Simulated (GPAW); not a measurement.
# Bands by layer and vacuum level of monolayer T-ZrS2, part 2 of 2

Aim: the bands that angle-resolved photoemission would see on monolayer T-ZrS2, and the vacuum level.

GPAW 26.7.0; DFT, PBEsol, PAW datasets of GPAW, plane waves, scalar-relativistic.

So far, gap on the k-mesh (eV): step 2 (relaxation) 1.03.

## 3. Layer-resolved bands, DOS and potential

The main run: bands along the zone's path, the DOS and the planar potential.

Contents of run.py:

```python
import json
import numpy as np
from ase import Atoms
from ase.parallel import paropen
from gpaw import GPAW, PW, FermiDirac, Mixer, MixerDif, setup_paths

setup_paths.insert(0, '.')
atoms = Atoms(['S', 'Zr', 'S'],
              cell=[[3.629999, 0.0, 0.0], [-1.815, 3.143671, 0.0], [0.0, 0.0, 17.91564]],
              scaled_positions=[[0.333333, 0.666667, 0.580748], [-0.0, -0.0, 0.5], [0.666667, 0.333333, 0.419252]],
              pbc=(True, True, True))
params = dict(mode=PW(420),
              xc='PBEsol',
              kpts={'size': (12, 12, 1), 'gamma': True},
              occupations=FermiDirac(0.02),
              nbands=-8,
              maxiter=200,
              txt='gs.txt',
              mixer=Mixer(0.05, 8, 80))
atoms.calc = calc = GPAW(**params)
atoms.get_potential_energy()
ef = calc.get_fermi_level()
nk, ns = len(calc.get_ibz_k_points()), calc.get_number_of_spins()
out = dict(free=atoms.get_potential_energy(force_consistent=True), ef=ef, nel=calc.get_number_of_electrons(), cell=atoms.cell[:], frac=atoms.get_scaled_positions(wrap=False),
           eig=[[calc.get_eigenvalues(k, s) for k in range(nk)] for s in range(ns)], forces=atoms.get_forces(apply_constraint=False))
out['v'] = calc.get_electrostatic_potential().mean(axis=(0, 1))
out['site_potential'] = calc.get_atomic_electrostatic_potentials()
dos = calc.dos(shift_fermi_level=False)
e = ef + np.arange(-30, 12, 0.05)
out['e'], out['dos'] = e - ef, dos.raw_dos(e, width=0.12)
kpts = [[0.333333, 0.333333, 0.0], [0.316667, 0.316667, 0.0], [0.3, 0.3, 0.0], [0.283333, 0.283333, 0.0], ..., [0.35, 0.3, 0.0]]  # list cut here
bands = calc.fixed_density(kpts=kpts, symmetry='off', txt='bands.txt', convergence={'bands': -2})
out['band_e'] = [[bands.get_eigenvalues(k, s) for k in range(len(kpts))] for s in range(ns)]
bands.write('bands.gpw', mode='all')
with paropen('out.json', 'w') as f:
    json.dump(out, f, default=lambda a: a.tolist())
```

Launch:

```console
$ gpaw-setup -f PBEsol S > setup.log
$ gpaw-setup -f PBEsol Zr > setup.log
$ OMP_NUM_THREADS=1 mpirun -n 2 gpaw python run.py > run.log
```

Numbers of over 12 decimals in the logs are rounded to 6 here.

What it wrote:

```text
__  _  _
 | _ |_)|_||  |
 |__||  | ||/\| - 26.7.0

units:  Angstrom and eV
cores:  2
OpenMP: True

Versions:

Paths:
        _gpaw.cpython-312-x86_64-linux-gnu.so

Git-hashes:

OMP_NUM_THREADS: 1

Environment variables:
  GPAW_CPUPY:          False
  GPAW_DEBUG:          False
  GPAW_MPI_BACKEND:    cgpaw
  GPAW_MPI_OPTIONS:    None
  GPAW_NO_C_EXTENSION: False
  GPAW_NO_GPU_MPI:     False
  GPAW_TRACE:          False
  GPAW_USE_GPUS:       False

Input parameters:
  mode=PW(ecut=420.0),
  kpts=MonkhorstPack(size=(12, 12, 1), gamma=True),
  maxiter=200,
  mixer=Pulay(name='pulay', nmaxold=8, beta=0.05, weight=80, sigma=0.015, g_ss=None),
  nbands=-8,
  occupations=Occupations(name='fermi-dirac', width=0.02, fixmagmom=False),
  xc=XC(name='PBEsol')

Diagonalizing LCAO Hamiltonian
Converting LCAO to pw mode

         S

       Zr
            S

Atoms  # Å, Bohr magnetons
|   | symbol |         x |        y |         z |    initial magnetic moments |
|---|--------|-----------|----------|-----------|-----------------------------|
| 0 |      S | -0.000002 | 2.095782 | 10.404472 | ( 0.0000,  0.0000,  0.0000) |
| 1 |     Zr |  0.000000 | 0.000000 |  8.957820 | ( 0.0000,  0.0000,  0.0000) |
| 2 |      S |  1.815001 | 1.047889 |  7.511168 | ( 0.0000,  0.0000,  0.0000) |

Unit cell  # Å
| periodic |         x |        y |         z |   lengths |     angles |
|----------|-----------|----------|-----------|-----------|------------|
|      yes |  3.629999 | 0.000000 |  0.000000 |  3.629999 |  90.000000 |
|      yes | -1.815000 | 3.143671 |  0.000000 |  3.629999 |  90.000000 |
|      yes |  0.000000 | 0.000000 | 17.915640 | 17.915640 | 120.000010 |

Number of symmetries: 2
Symmetry operations  # r_c * U_cc + t_c -> r_c
|   | kind |            matrix            |
|---|------|------------------------------|
| 0 |  E   |  1, 0, 0,  0, 1, 0,  0, 0, 1 |
| 1 |  i   | -1, 0, 0,  0,-1, 0,  0, 0,-1 |

BZ-sampling:
  Number of BZ points: 144
  Number of IBZ points: 74

  Monkhorst-Pack size: [12, 12, 1]
  Monkhorst-Pack shift: [0.041667, 0.041667, 0.0]

K-points  # in reciprocal-cell coordinates
|     |                                coordinates |     weight |
|-----|--------------------------------------------|------------|
|   0 | ( -0.00000000,  -0.00000000,   0.00000000) | 0.00694444 |
|   1 | ( -0.00000000,   0.08333333,   0.00000000) | 0.01388889 |
|   2 | ( -0.00000000,   0.16666667,   0.00000000) | 0.01388889 |
|   3 | ( -0.00000000,   0.25000000,   0.00000000) | 0.01388889 |
|   4 | ( -0.00000000,   0.33333333,   0.00000000) | 0.01388889 |
|   5 | ( -0.00000000,   0.41666667,   0.00000000) | 0.01388889 |
|   6 | ( -0.00000000,   0.50000000,   0.00000000) | 0.00694444 |
|   7 | (  0.08333333,  -0.41666667,   0.00000000) | 0.01388889 |
|   8 | (  0.08333333,  -0.33333333,   0.00000000) | 0.01388889 |
|   9 | (  0.08333333,  -0.25000000,   0.00000000) | 0.01388889 |
| ... |                                            |            |
|  73 | (  0.50000000,   0.50000000,   0.00000000) | 0.00694444 |

Plane wave coefficients: 4062
Cutoff: 420.0 eV

Spin-components: 1 (collinear spins)
Bands:           20
Projectors:      16
Spin-degeneracy: 2
Datatype:        complex128

  Storage: CPU
  Wave functions: 92_896_640 bytes (46_448_320 per core)
  Projectors: 106_831_136 bytes (53_415_568 per core)

Parallelization:
  kpt:    2
  domain: 1
  band:   1

Density:
  Valence electrons: 24.0
  Components: 1
  Grid points: [18 18 90]
  Charge: 0.0  # |e|

Potential:
  Grid points: [18 18 90]

species:
  S:
    name:    Sulfur
    Z:       16.0
    valence: 6
    core:    10
    charge:  0.0  # [|e|]
    compensation charges:
      type: gauss
      rc: 0.24  # [Å]
      lmax: 2
    cutoffs:
      filter: 1.77  # [Å]
      core: 1.66  # [Å]
    projectors
    | kind |    occ | energy [eV] | rcut [Å] |
    |------|--------|-------------|----------|
    |   3s |  2.000 |     -17.192 |    0.974 |
    |   3p |  4.000 |      -6.978 |    0.979 |
    |    s |        |      10.020 |    0.974 |
    |    p |        |      20.234 |    0.979 |
    |    d |        |       0.000 |    0.900 |

    Using partial waves for S as LCAO basis

  Zr:
    name:    Zirconium
    Z:       40.0
    valence: 12
    core:    28
    charge:  0.0  # [|e|]
    compensation charges:
      type: gauss
      rc: 0.40  # [Å]
      lmax: 2
    cutoffs:
      filter: 2.39  # [Å]
      core: 1.59  # [Å]
    projectors
    | kind |    occ | energy [eV] | rcut [Å] |
    |------|--------|-------------|----------|
    |   4s |  2.000 |     -54.429 |    1.323 |
    |   5s |  2.000 |      -4.463 |    1.323 |
    |   4p |  6.000 |     -32.434 |    1.334 |
    |   5p |  0.000 |      -1.454 |    1.334 |
    |   4d |  2.000 |      -3.613 |    1.244 |
    |    d |        |      23.598 |    1.244 |

    Using partial waves for Zr as LCAO basis

Reference energy: -119518.249540  # eV

eigensolver:
  PPCG
  Converge bands: occupied
  niter=2

density mixing:
  Pulay-Mixer
  Linear mixing parameters: 0.05
  Old densities: 8
  Fourier metric: weight=80, sigma=0.015

occupation numbers:
  Fermi-Dirac:
    width: 0.0200  # eV

poisson solver:
  ecut: 3360.0  # eV

xc functional:
  name: PBEsol with 2 nearest neighbor stencil

Initialization done in: 4.291 s

convergence criteria:
- Maximum [total energy] change in last 3 cyles: 0.0005 eV / valence electron
- Maximum integral of absolute [dens]ity change: 0.0001 electrons / valence electron
- Maximum integral of absolute [eigenst]ate change: 4e-08 eV^2 / valence electron
maximum number of iterations: 200

SCF iterations
|iter     |     time |      energy | eigst |  dens |
|---------|----------|-------------|-------|-------|
|iter:   1|          |  -22.011050 | +0.35 |       |
|iter:   2|          |  -21.884333 | -1.33 | -1.05 |
|iter:   3|          |  -21.369158 | -1.28 | -1.10 |
|iter:   4|          |  -21.334696 | -2.31 | -1.40 |
|iter:   5|          |  -21.316564 | -2.22 | -1.49 |
|iter:   6|          |  -21.337144 | -2.40 | -1.73 |
|iter:   7|          |  -21.315191 | -2.55 | -1.91 |
|iter:   8|          |  -21.315274 | -4.05 | -2.79 |
|iter:   9|          |  -21.315164c| -4.18 | -2.89 |
|iter:  10|          |  -21.315136c| -5.26 | -3.21 |
|iter:  11|          |  -21.315134c| -5.91 | -3.59 |
|iter:  12|          |  -21.315134c| -6.66 | -3.97 |
|iter:  13|          |  -21.315134c| -7.71c| -4.49c|

Converged in 13 steps
SCF loop duration: 61.844 s (4.757 s/step)
Energy contributions relative to reference atoms: (reference = -119518.249540)

Energy contributions:
  Kinetic:          18.917901
  Coulomb:         -22.131633
  Zero:              0.272936
  External:          0.000000
  Xc:              -18.374339
  Entropy:          -0.000000
  Spinorbit:         0.000000
  ----------------------------
  Free energy:     -21.315134
  Extrapolated:    -21.315134

dipole moment: (-6.632081, -11.487103, 0.000005)  # |e|*Ang

Fermi level: -2.063
Eigenvalues  # (at kpt = [-0.000, -0.000, 0.000])
| band index |      eig [eV] | occ [0-2] |
|------------|---------------|-----------|
|          0 |       -51.327 |     2.000 |
|        ... |               |           |
|          4 |       -15.150 |     2.000 |
|          5 |       -13.932 |     2.000 |
|          6 |        -6.508 |     2.000 |
|          7 |        -5.316 |     2.000 |
|          8 |        -5.316 |     2.000 |
|          9 |        -3.548 |     2.000 |
|         10 |        -2.622 |     2.000 |
|         11 |        -2.622 |     2.000 |
|         12 |        -1.006 |     0.000 |
|         13 |        -1.006 |     0.000 |
|         14 |        -0.069 |     0.000 |
|         15 |         2.687 |     0.000 |
|         16 |         2.687 |     0.000 |
|         17 |         2.936 |     0.000 |
|         18 |         3.382 |     0.000 |
|         19 |         3.970 |     0.000 |

Gap: 1.035 eV
Transition (v -> c):
  (s=0, k=0, n=11, [-0.00, -0.00, 0.00]) -> (s=0, k=73, n=12, [0.50, 0.50, 0.00])
Direct/indirect transitions are different
Direct gap: 1.616 eV
Transition at: (s=0, k=0, n=11, [-0.00, -0.00, 0.00])

Forces  # eV/Ang
|        x |        y |        z |
|----------|----------|----------|
|  0.00000 |  0.00002 |  0.00772 |  # S    0
|  0.00000 |  0.00000 |  0.00000 |  # Zr   1
| -0.00000 | -0.00002 | -0.00772 |  # S    2

Force computation time: 0.311  # s

timing:  # [seconds]
  Total:  118.764  # ━━━━━━━━━━━━━━━━━━━━━━━━━━━━━━━━━━━━━━━━━━━━━━━━━━━━━━━━
  Init:     3.783  # ━━
  SCF:     61.844  # ━━━━━━━━━━━━━━━━━━━━━━━━━━━━━
  Forces:   0.311  #

Max RSS: 350.715  # MiB
```

It took 2 min on 2 MPI ranks of Intel Xeon at 2.80GHz (Skylake/Cascade Lake), shared host; 3.9 min of CPU time.

This step gave:

* free energy: -21.32 eV
* Fermi energy: -2.063 eV
* gap on the k-mesh: 1.035 eV
* ionisation potential, upper face: 6.381 eV
* upper vacuum level less the lowest empty level (Kohn–Sham affinity): 5.346 eV
* ionisation potential, lower face: 6.381 eV

A(k,E), total over k along the path and E. Zero: valence-band maximum.

Values in eV⁻¹, 12 rows by 16 columns, each cell a mean:
```
0.21 0.75 0.96 1.23 1.48 0.87 0.22 0.55 0.99 0.98 0.36 0.18 0.22 0.19 0.27 0.19
1.62 1.17 0.96 0.96 0.82 0.24 0.12 0.15 0.47 1.09 1.66 1.71 1.69 1.73 1.75 1.69
1.15 1.57 1.70 1.62 1.61 1.42 1.06 1.25 1.50 0.88 0.25 0.12 0.10 0.13 0.61 1.07
0.09 0.12 0.18 0.30 0.50 1.27 1.74 1.52 0.97 0.92 0.89 0.83 0.79 0.89 0.48 0.10
0.05 0.05 0.07 0.11 0.14 0.27 1.23 0.61 0.18 0.15 0.14 0.18 0.22 0.10 0.06 0.05
0.12 0.31 0.88 0.97 1.60 2.44 1.56 2.19 2.05 1.72 1.62 1.23 1.04 0.46 0.19 0.12
2.50 1.99 1.45 1.67 1.20 0.30 0.23 0.21 0.77 0.58 0.46 0.91 1.08 1.72 2.21 2.51
1.05 1.65 1.68 1.63 1.35 1.72 1.78 1.76 1.54 2.03 2.41 2.41 2.56 2.37 1.67 1.06
2.04 1.75 1.71 1.40 1.47 1.05 0.94 0.98 1.25 1.32 1.17 0.68 0.25 0.46 1.49 2.02
0.08 0.09 0.07 0.06 0.06 0.08 0.11 0.09 0.07 0.06 0.09 0.53 0.85 0.76 0.22 0.08
0.03 0.03 0.02 0.02 0.02 0.02 0.02 0.02 0.02 0.02 0.03 0.03 0.04 0.04 0.03 0.03
0.01 0.01 0.01 0.01 0.01 0.01 0.01 0.01 0.01 0.01 0.01 0.01 0.02 0.02 0.01 0.01
```
Columns: k along the path (Å⁻¹) from 0 to 2.73; rows upwards: E (eV) from -7.14 to 4.91.

A(k,E), top over k along the path and E. Zero: valence-band maximum.

Values in eV⁻¹, 12 rows by 16 columns, each cell a mean:
```
0.04 0.17 0.22 0.31 0.40 0.25 0.07 0.16 0.28 0.24 0.08 0.03 0.02 0.03 0.05 0.04
0.23 0.11 0.09 0.14 0.17 0.06 0.03 0.04 0.11 0.21 0.23 0.14 0.08 0.11 0.17 0.24
0.15 0.27 0.32 0.31 0.30 0.30 0.26 0.28 0.28 0.14 0.04 0.02 0.01 0.02 0.10 0.14
0.01 0.02 0.03 0.06 0.09 0.19 0.20 0.20 0.17 0.18 0.19 0.19 0.18 0.20 0.10 0.02
0.01 0.01 0.02 0.03 0.04 0.08 0.44 0.21 0.05 0.04 0.04 0.05 0.05 0.03 0.01 0.01
0.04 0.10 0.30 0.33 0.51 0.79 0.50 0.72 0.66 0.56 0.54 0.41 0.35 0.15 0.06 0.04
0.80 0.63 0.45 0.51 0.38 0.09 0.06 0.06 0.25 0.18 0.14 0.29 0.34 0.56 0.71 0.80
0.33 0.52 0.48 0.45 0.33 0.38 0.38 0.38 0.36 0.56 0.69 0.71 0.78 0.72 0.51 0.33
0.61 0.51 0.48 0.37 0.36 0.26 0.23 0.24 0.31 0.33 0.32 0.20 0.08 0.14 0.44 0.61
0.02 0.03 0.02 0.02 0.02 0.02 0.03 0.02 0.02 0.02 0.03 0.15 0.24 0.21 0.06 0.02
0.01 0.01 0.01 0.01 0.01 0.01 0.01 0.01 0.01 0.01 0.01 0.01 0.01 0.01 0.01 0.01
0.00 0.00 0.00 0.00 0.00 0.00 0.00 0.00 0.00 0.00 0.00 0.00 0.00 0.00 0.00 0.00
```
Columns: k along the path (Å⁻¹) from 0 to 2.73; rows upwards: E (eV) from -7.14 to 4.91.

A(k,E), middle over k along the path and E. Zero: valence-band maximum.

Ten even steps from '_' (0.00 eV⁻¹) to '@' (1.90 eV⁻¹), each cell a mean:
```
____..::::::--====--::______::::::::::______________________
__________..________________________________......__________
..--++++++==--::____________________..--++%%@@@@@@@@%%++--..
##++==::..____..::..__________..::==++++==::......::--++**##
==----====----::..............::==::__________________..--==
____....::----==++**##++--++**==..__________________::::..__
____________________..--++--....::::::::......__..::..______
__________________________________________........__________
____________________________________________________________
______________..........__..........________________________
________....____......................::::........__________
__....______......________________________........::......__
====----::::....__________________________..______..::--====
____..::::::....::::::======--::::::----------------::..____
::........::====----::::....::------::....................::
::::::::::::..::----::::..::::----::::::..____________..::::
______________________......____________..............______
____________________________________________________________
____________________________________________________________
____________________________________________________________
____________________________________________________________
____________________________________________________________
```
Columns: k along the path (Å⁻¹) from 0 to 2.73; rows upwards: E (eV) from -7.14 to 4.91.

Peaks of A(k,E) at the labelled points: for each region the eleven nearest the zero at most, each over 6 % of that point's highest, and the highest may be left out; weight and spread sum the levels within three half widths or 0.3 eV, so near peaks share levels. Peaks of the spectral function, the first 40 of 57 rows:

```tsv
point	weight on	E (eV)	A (1/eV)	weight near the peak	rms spread of levels (eV)
K	total	-3.36	7.347	3	0.075
K	total	-1.88	6.836	3	0.121
K	total	-1.64	4.093	3	0.121
K	total	2.38	3.297	1	0
K	total	3.16	6.376	2	0
K	top	-3.36	2.169	0.919	0.076
K	top	-1.88	1.964	0.959	0.126
K	top	-1.64	1.524	0.959	0.126
K	top	2.38	0.361	0.107	0
K	top	3.16	0.964	0.303	0
K	middle	-3.36	1.355	0.496	0.064
K	middle	-1.88	1.972	0.655	0.063
K	middle	2.38	1.797	0.546	0
K	middle	3.16	3.411	1.071	0
Γ	total	-3.88	3.231	1	0
Γ	total	-2.7	6.385	2	0
Γ	total	-0.92	3.289	1	0
Γ	total	0	6.446	2	0
Γ	total	1.62	6.437	2	0
Γ	total	2.56	3.268	1	0
Γ	top	-3.88	0.815	0.253	0
Γ	top	-2.7	1.335	0.417	0
Γ	top	-0.92	0.941	0.285	0
Γ	top	0	2.4	0.748	0
Γ	top	1.62	0.637	0.193	0
Γ	top	2.56	0.884	0.274	0
Γ	middle	-3.88	1.274	0.396	0
Γ	middle	-2.7	2.269	0.712	0
Γ	middle	-0.92	0.681	0.208	0
Γ	middle	0	0.413	0.121	0
Γ	middle	1.62	3.522	1.104	0
Γ	middle	2.56	0.634	0.186	0
M	total	-4.42	3.217	1	0
M	total	-2.84	3.569	1	0
M	total	-2.44	4.842	2	0.062
M	total	-1.22	3.632	2	0.134
M	total	-0.96	3.62	2	0.134
M	total	1.04	3.212	1	0
M	total	3.44	3.47	1	0
M	total	3.76	3.457	1	0
```

From the valence-band maximum. The planar mean, electrostatic potential by z:

```tsv
z (Å)	planar mean, electrostatic potential (eV)
0.0	6.38
0.5	6.38
1.0	6.38
1.5	6.38
2.0	6.38
2.5	6.38
3.0	6.38
3.5	6.38
4.0	6.38
4.5	6.38
5.0	6.37
5.5	6.32
6.0	6.05
6.5	4.73
7.0	-1.19
7.5	-13.0
8.0	-6.27
8.5	-9.79
9.0	-16.7
9.5	-8.21
10.0	-7.31
10.5	-11.9
11.0	0.431
11.5	5.12
12.0	6.13
12.5	6.33
13.0	6.37
13.5	6.38
14.0	6.38
14.5	6.38
15.0	6.38
15.5	6.38
16.0	6.38
16.5	6.38
17.0	6.38
17.5	6.38
```

The DOS has structure finer than the step of the table below, so its rows give means over 0.5 eV, whole bins alone (the curve runs from -13.7 to 5.66 eV). Peaks (eV: height): -11.34: 7.39, -3.14: 5.21, -2.44: 6.45, -1.24: 4.62, -0.54: 3.05, 3.56: 4.10, 5.16: 3.46.

DOS against E, zero at the valence-band maximum; means over each step:

```tsv
E (eV)	DOS (states/eV/cell)
-13.0	3.6e-4
-12.5	0.395
-12.0	1.08
-11.5	4.89
-11.0	1.64
-10.5	1.3e-4
-10.0	0
-9.5	0
-9.0	0
-8.5	0
-8.0	0
-7.5	0
-7.0	0
-6.5	0
-6.0	0
-5.5	0
-5.0	0
-4.5	0.371
-4.0	1.46
-3.5	3.19
-3.0	3.32
-2.5	4.86
-2.0	3.47
-1.5	1.87
-1.0	3.26
-0.5	2.01
0.0	0.177
0.5	4.2e-4
1.0	0.472
1.5	1.71
2.0	2.00
2.5	1.52
3.0	2.42
3.5	3.54
4.0	0.335
4.5	1.32
5.0	2.94
```

Electrostatic potential energy averaged over the atom's compensation charge by atom:

```tsv
atom	electrostatic potential energy averaged over the atom's compensation charge (eV)
S1	-189
Zr2	-101
S3	-189
```

States with weight above 0.08 nearest the zero at K of the zone, within the window kept, -4.4 to 4.9 eV (levels that the program groups as degenerate share a row):

```tsv
E (eV)	weight, total	weight, top	weight, middle
-3.37	2.00	0.58	0.39
-3.21	1.00	0.34	0.10
-1.89	2.00	0.56	0.61
-1.63	1.00	0.40	0.04
2.38	1.00	0.11	0.55
3.17	2.00	0.30	1.07
```

States with weight above 0.08 nearest the zero at Γ of the zone, within the window kept, -4.4 to 4.9 eV (levels that the program groups as degenerate share a row):

```tsv
E (eV)	weight, total	weight, top	weight, middle
-3.89	1.00	0.25	0.40
-2.69	2.00	0.42	0.71
-0.93	1.00	0.28	0.21
0.00	2.00	0.75	0.12
1.62	2.00	0.19	1.10
2.55	1.00	0.27	0.19
```

States with weight above 0.08 nearest the zero at M of the zone, within the window kept, -4.4 to 4.9 eV (levels that the program groups as degenerate share a row):

```tsv
E (eV)	weight, total	weight, top	weight, middle
-4.42	1.00	0.28	0.23
-2.85	1.00	0.35	0.13
-2.48	1.00	0.28	0.20
-2.36	1.00	0.28	0.30
-1.22	1.00	0.31	0.22
-0.95	1.00	0.35	0.10
1.03	1.00	0.23	0.30
3.44	1.00	0.02	0.83
3.77	1.00	0.06	0.68
```

The largest force component on a free atom is 0.008 eV/Å, so the atoms are at rest for these settings too.

## 4. Results

```json
{
  "ionisation potential": "6.38 eV",
  "electron affinity (Kohn–Sham)": "5.35 eV"
}
```

The valence top of monolayer T-ZrS2 lies 6.38 eV below the vacuum and the lowest empty level 5.35 eV. The gap on the path is indirect, from Γ to M. The in-plane lattice is the parent's, not this functional's own, and band edges are sensitive to such strain. The affinity uses the Kohn–Sham gap, which is too small, so the true affinity is lower and the true ionisation potential usually higher.

[Logs are printed without paths, hosts, clocks, repeated set-up lines and the standing remarks that a program may print on its own settings, such as how far it seeks lower states.]

[Hosts, paths, dates, database ids (printed as entryN), source tags and the programs' standing remarks are cut or masked in the printed files.]

[Maps of the electrostatic potential energy from the unnamed code leave out the sawtooth potential of an applied field or a dipole correction, so their vacuum need not be flat; work functions include it.]
